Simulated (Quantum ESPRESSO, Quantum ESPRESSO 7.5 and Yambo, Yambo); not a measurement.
**Cu3N (Pm-3m): a GW run with a negative gap**

Aim: the G0W0 gap of Cu3N (Pm-3m).

Method: PBE and many-body steps on it, plane waves, in Quantum ESPRESSO 7.5 and Yambo 5.3.0.

This is a report of a sequence of runs, with most program output left out.

The database entry behind the starting cell differs from later determinations by our own check (0.1 to 0.3 % short, probably kX units), so it need not match the best structure at ambient conditions.

In doubt: a PseudoDojo file used here is known to give poor structures and forces, which bears on pressures, cells, forces and phonons.

**1. The structure**

The structure is cubic, space group Pm-3m (No. 221). The conventional cell has a = 3.807 Å, b = 3.807 Å, c = 3.807 Å, α = 90.00°, β = 90.00°, γ = 90.00°. Nearest to Cu lie 2 N at 1.90 Å. Nearest to N lie 6 Cu at 1.90 Å. Farther neighbours and most contacts between anions are not listed.

The cell and positions come from the Crystallography Open Database and are kept as given unless a step says otherwise.

**2. Ground state**

This step: Quantum ESPRESSO 7.5; DFT, PBE, plane waves, norm-conserving pseudopotentials.

The ground-state density comes first.

File pw.in:

```
&control
  calculation = 'scf'
  prefix = 'x'
  outdir = 'o'
  pseudo_dir = 'pseudo'
/
&system
  ibrav = 0
  nat = 4
  ntyp = 2
  ecutwfc = 84.0
  nbnd = 37
  force_symmorphic = .true.
/
&electrons
  conv_thr = 1e-10
  electron_maxstep = 80
  mixing_beta = 0.5
/
ATOMIC_SPECIES
  Cu 63.546 Cu.upf
  N 14.007 N.upf
CELL_PARAMETERS angstrom
  3.8070000000 0.0000000000 0.0000000000
  0.0000000000 3.8070000000 0.0000000000
  0.0000000000 0.0000000000 3.8070000000
ATOMIC_POSITIONS crystal
  Cu 0.5000000000 0.0000000000 0.0000000000
  Cu 0.0000000000 0.5000000000 0.0000000000
  Cu 0.0000000000 0.0000000000 0.5000000000
  N 0.0000000000 0.0000000000 0.0000000000
K_POINTS automatic
  6 6 6 0 0 0
```

Run with:

```
OMP_NUM_THREADS=1 mpirun -n 4 pw.x -nk 4 -in pw.in > pw.out
```

Elapsed: 19 s, on 4 MPI ranks of Arm Neoverse V1, shared host; peak memory 0.36 GiB; 77 s of CPU time.

Numbers from this step:

| Item | Value |
| --- | --- |
| total energy | -15759.5712 eV |
| gap | 0.1586 eV |
| k of the valence top | -0.5, -0.5, -0.5 |
| k of the conduction bottom | 0, -0.5, -0.5 |
| least direct gap | 0.6828 eV |

The gap is indirect, with the least direct gap 0.52 eV higher.

**3. Bands along the symmetry lines**

Levels along a band path, at the cheap level, show where the edges lie and whether the meshes to come will hold them.

File pw.in:

```
&control
  calculation = 'bands'
  prefix = 'x'
  outdir = 'o'
  pseudo_dir = 'pseudo'
/
&system
  ibrav = 0
  nat = 4
  ntyp = 2
  ecutwfc = 84.0
  nbnd = 37
  force_symmorphic = .true.
/
&electrons
  conv_thr = 1e-9
  electron_maxstep = 80
  diago_full_acc = .true.
  diago_thr_init = 5e-6
/
ATOMIC_SPECIES
  Cu 63.546 Cu.upf
  N 14.007 N.upf
CELL_PARAMETERS angstrom
  3.8070000000 0.0000000000 0.0000000000
  0.0000000000 3.8070000000 0.0000000000
  0.0000000000 0.0000000000 3.8070000000
ATOMIC_POSITIONS crystal
  Cu 0.5000000000 0.0000000000 0.0000000000
  Cu 0.0000000000 0.5000000000 0.0000000000
  Cu 0.0000000000 0.0000000000 0.5000000000
  N 0.0000000000 0.0000000000 0.0000000000
K_POINTS crystal
  50
  0.00000000 0.00000000 0.00000000 1
  0.00000000 0.06250000 0.00000000 1
  0.00000000 0.12500000 0.00000000 1
  0.00000000 0.18750000 0.00000000 1
  0.00000000 0.25000000 0.00000000 1
  0.00000000 0.31250000 0.00000000 1
  0.00000000 0.37500000 0.00000000 1
  0.00000000 0.43750000 0.00000000 1
  0.00000000 0.50000000 0.00000000 1
  0.06250000 0.50000000 0.00000000 1
  0.12500000 0.50000000 0.00000000 1
  0.18750000 0.50000000 0.00000000 1
  0.25000000 0.50000000 0.00000000 1
  0.31250000 0.50000000 0.00000000 1
  0.37500000 0.50000000 0.00000000 1
  0.43750000 0.50000000 0.00000000 1
  0.50000000 0.50000000 0.00000000 1
  0.43750000 0.43750000 0.00000000 1
  0.37500000 0.37500000 0.00000000 1
  0.31250000 0.31250000 0.00000000 1
  0.25000000 0.25000000 0.00000000 1
  0.18750000 0.18750000 0.00000000 1
  0.12500000 0.12500000 0.00000000 1
  0.06250000 0.06250000 0.00000000 1
  0.00000000 0.00000000 0.00000000 1
  0.06250000 0.06250000 0.06250000 1
  0.12500000 0.12500000 0.12500000 1
  0.18750000 0.18750000 0.18750000 1
  0.25000000 0.25000000 0.25000000 1
  0.31250000 0.31250000 0.31250000 1
  0.37500000 0.37500000 0.37500000 1
  0.43750000 0.43750000 0.43750000 1
  0.50000000 0.50000000 0.50000000 1
  0.43750000 0.50000000 0.43750000 1
  0.37500000 0.50000000 0.37500000 1
  0.31250000 0.50000000 0.31250000 1
  0.25000000 0.50000000 0.25000000 1
  0.18750000 0.50000000 0.18750000 1
  0.12500000 0.50000000 0.12500000 1
  0.06250000 0.50000000 0.06250000 1
  0.00000000 0.50000000 0.00000000 1
  0.50000000 0.50000000 0.50000000 1
  0.50000000 0.50000000 0.43750000 1
  0.50000000 0.50000000 0.37500000 1
  0.50000000 0.50000000 0.31250000 1
  0.50000000 0.50000000 0.25000000 1
  0.50000000 0.50000000 0.18750000 1
  0.50000000 0.50000000 0.12500000 1
  0.50000000 0.50000000 0.06250000 1
  0.50000000 0.50000000 0.00000000 1
```

It took 8.8 s on 4 MPI ranks; peak memory 0.28 GiB; 35 s of CPU time.

Numbers from this step:

* gap: 0.1586 eV
* k of the valence top: 0.5, 0.5, 0.5
* k of the conduction bottom: 0.5, 0.5, 0
* least direct gap: 0.6786 eV

The gap is 0.159 eV, as in the run before at this level.

**4. G0W0**

This step: Yambo 5.3.0; G0W0 on PBE, plane waves, norm-conserving pseudopotentials.

Now the one-shot GW correction: screening in the RPA, then the self-energy of the levels asked for.

File gw1.in:

```
HF_and_locXC
gw0
dyson
ppa
em1d
rim_cut
RandQpts= 1000000
RandGvec= 1 RL
EXXRLvcs= 84 Ry
VXCRLvcs= 336 Ry
Chimod= "HARTREE"
% BndsRnXp
 1 | 156 |
%
NGsBlkXp= 12 Ry
% LongDrXp
 1 | 1 | 1 |
%
% GbndRnge
 1 | 156 |
%
DysSolver= "n"
ExtendOut
PPAPntXp= 27.21138 eV
% QPkrange
 10 | 10 | 30 | 33 |
 6 | 6 | 30 | 33 |
 9 | 9 | 30 | 33 |
 1 | 1 | 30 | 33 |
%
```

Run with:

```
OMP_NUM_THREADS=1 mpirun -n 4 yambo -F gw1.in -J gw1 -C gw1 > gw1.log
```

The G0W0 gap on the mesh is -0.141 eV.

**5. The gaps**

```csv
run,starting gap (eV),gap (eV)
G0W0,0.159,-0.141
```

**6. Results**

```
outcome  : negative gap, no value to quote
settings : 4×4×4 mesh, 156 bands, screening to 163.3 eV
```

In words: The lowest empty level came out 0.14 eV under the highest filled one. A one-shot correction keeps the start's filling, so a negative gap says that the order of the edge states has changed or that the run is at fault; it is no gap of the crystal. No run here shows the cause. The 4×4×4 mesh is coarse for this cell, which bears on the long-range parts of exchange and screening. A d shell, filled or nearly so, lies near the gap. One-shot GW converges very slowly in bands there, not always from below, and on a semilocal start the gap tends to come out low; starts rich in exact exchange can overshoot instead.

[Paths, hosts, dates, memory and timing lines, banners, echoed tables and standing remarks are left out of the program output.]

[Logs are printed without paths, hosts, clocks, repeated set-up lines and the standing remarks that a program may print on its own settings, such as how far it seeks lower states.]

[Runs of the session that timed out or met a known fault of the program may be left out.]

[Hosts, paths, dates, database ids (printed as entryN), source tags and the programs' standing remarks are cut or masked in the printed files.]
